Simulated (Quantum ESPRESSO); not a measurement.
Consider CaTiO3 (perovskite at 1598 K, I4/mcm).

```
Ti Ca O
1.0
    -2.74920    2.74920    3.89140
     2.74920   -2.74920    3.89140
     2.74920    2.74920   -3.89140
Ti Ca O
2 2 6
Direct
  0.50000 0.50000 0.00000
  0.00000 0.00000 0.00000
  0.25000 0.75000 0.50000
  0.75000 0.25000 0.50000
  0.77160 0.72840 0.50000
  0.27160 0.77160 0.04320
  0.22840 0.27160 0.50000
  0.72840 0.22840 0.95680
  0.75000 0.75000 0.00000
  0.25000 0.25000 0.00000
```

Absorber: atom 1, with 6 O at 1.95 Å (octahedral, site symmetry 4/m). Method: Quantum ESPRESSO XSpectra, PBEsol, full core hole (charged cell), 10-atom cell with 5.5 Å between holes, 5×5×5 k points, dipole transitions, Lorentzian half width 0.47 eV up to 4 eV, rising linearly to 4 eV at 25 eV (counted from xe0, 0.3 eV below the zero used here).

Q: Predict the near-edge structure at the Ti K edge.

Main maxima up to 30 eV above the zero (height): 5.9 eV (0.49), 16.1 eV (2.48) and 23.6 eV (2.63). A K edge sees empty p states. The first eV above the zero hold little dipole weight, as the lowest empty bands are of d character; the main edge, of 4p character, rises through 0.6 near 11 eV above the zero. The total-energy difference plus the lowest empty eigenvalue puts the zero at 4978.97 eV. One term is added: -22.82 eV, since the hole is spin-paired here and a spin-polarised one costs that much less in the free atom (computed apart). The photon energy is then 4956.15 eV. The tabulated edge of the element is 4966 eV. The functional and the charged cell's background leave an error in such absolute values: in the free atom PBEsol prices this hole 6.2 eV below PBE (computed apart), and PBE is itself good to a few eV.

The Ti K spectrum (energy from the lowest empty level; intensity scaled to a mean of 1 over the first 20 eV; the points at xe0, where the cut of filled states can leave a spike, are interpolated; polarised curves are means over the symmetry-equivalent atoms):

```
E (eV)  isotropic  ε ⊥ c  ε ∥ c
  -2.0       0.02   0.02   0.02
  -1.4       0.03   0.03   0.03
  -0.8       0.03   0.03   0.03
  -0.2       0.03   0.03   0.03
   0.4       0.04   0.04   0.04
   1.0       0.05   0.05   0.05
   1.6       0.06   0.06   0.06
   2.2       0.10   0.10   0.09
   2.8       0.16   0.16   0.16
   3.4       0.13   0.13   0.14
   4.0       0.12   0.12   0.12
   4.6       0.18   0.18   0.18
   5.2       0.34   0.34   0.34
   5.8       0.49   0.48   0.50
   6.4       0.43   0.43   0.44
   7.0       0.33   0.33   0.34
   7.6       0.29   0.29   0.30
   8.2       0.30   0.30   0.30
   8.8       0.33   0.33   0.33
   9.4       0.39   0.39   0.38
  10.0       0.47   0.47   0.46
  10.6       0.57   0.57   0.56
  11.2       0.69   0.70   0.68
  11.8       0.84   0.84   0.82
  12.4       1.02   1.02   1.00
  13.0       1.25   1.26   1.24
  13.6       1.55   1.56   1.54
  14.2       1.89   1.90   1.88
  14.8       2.20   2.21   2.18
  15.4       2.40   2.41   2.38
  16.0       2.48   2.49   2.46
  16.6       2.45   2.46   2.43
  17.2       2.38   2.39   2.36
  17.8       2.31   2.32   2.28
  18.4       2.25   2.27   2.22
  19.0       2.23   2.25   2.20
  19.6       2.24   2.25   2.20
  20.2       2.28   2.29   2.25
  20.8       2.35   2.36   2.33
  21.4       2.43   2.43   2.43
  22.0       2.52   2.51   2.53
  22.6       2.58   2.57   2.62
  23.2       2.62   2.60   2.67
  23.8       2.63   2.61   2.68
  24.4       2.61   2.59   2.65
  25.0       2.57   2.56   2.60
  25.6       2.53   2.52   2.54
  26.2       2.48   2.48   2.48
  26.8       2.43   2.43   2.42
  27.4       2.38   2.38   2.37
  28.0       2.34   2.34   2.32
  28.6       2.31   2.32   2.29
  29.2       2.28   2.29   2.27
  29.8       2.27   2.28   2.25
  30.4       2.25   2.26   2.23
  31.0       2.23   2.24   2.21
  31.6       2.20   2.21   2.18
```

Quadrupole 1s→3d transitions, which feed the pre-edge, are not in the dipole spectrum. The holes are only 5.5 Å apart, so the shape is probably not converged with cell size; no larger cell was run here. Lifetime broadening is put in by hand, and intensities beyond about 20 eV depend on it and on the partial waves. The structure is a published determination, not relaxed.

What the underlying runs cost (PBEsol, CaTiO3, 10 atoms, cutoff 47 Ry), on shared hosts:

| program | run | k-mesh | core hole | hardware | wall time |
| --- | --- | --- | --- | --- | --- |
| Quantum ESPRESSO's pw.x | SCF | 7×7×7 | – | 4 MPI ranks of Arm Neoverse V1 | 3 min |
| Quantum ESPRESSO's pw.x | SCF | 5×5×5 | FCH | 4 MPI ranks of Arm Neoverse V1 | 1.7 min |
| Quantum ESPRESSO's xspectra.x | a stored spectrum broadened anew | 5×5×5 | FCH | 1 thread of Arm Neoverse V1 | 4.1 s |

Each time is that of one step. Some steps read the files of earlier runs, which need not all be listed here.

[Banner, clock and machine lines of the logs are left out without a mark of their own.]

[Logs are printed without paths, hosts, clocks, repeated set-up lines and the standing remarks that a program may print on its own settings, such as how far it seeks lower states.]

[Hosts, paths, dates, database ids (printed as entryN), source tags and the programs' standing remarks are cut or masked in the printed files.]

[Lists of maxima count a maximum above −3 eV only where it reaches 4 % of the highest in the window and stands out from its surroundings by 2 % of it (1.5 % where it reaches 55 %); shoulders and weaker maxima are passed over, and of the rest the first, up to two pre-edge ones and the few strongest are named.]

[This study's Quantum ESPRESSO runs used version 7.5.]
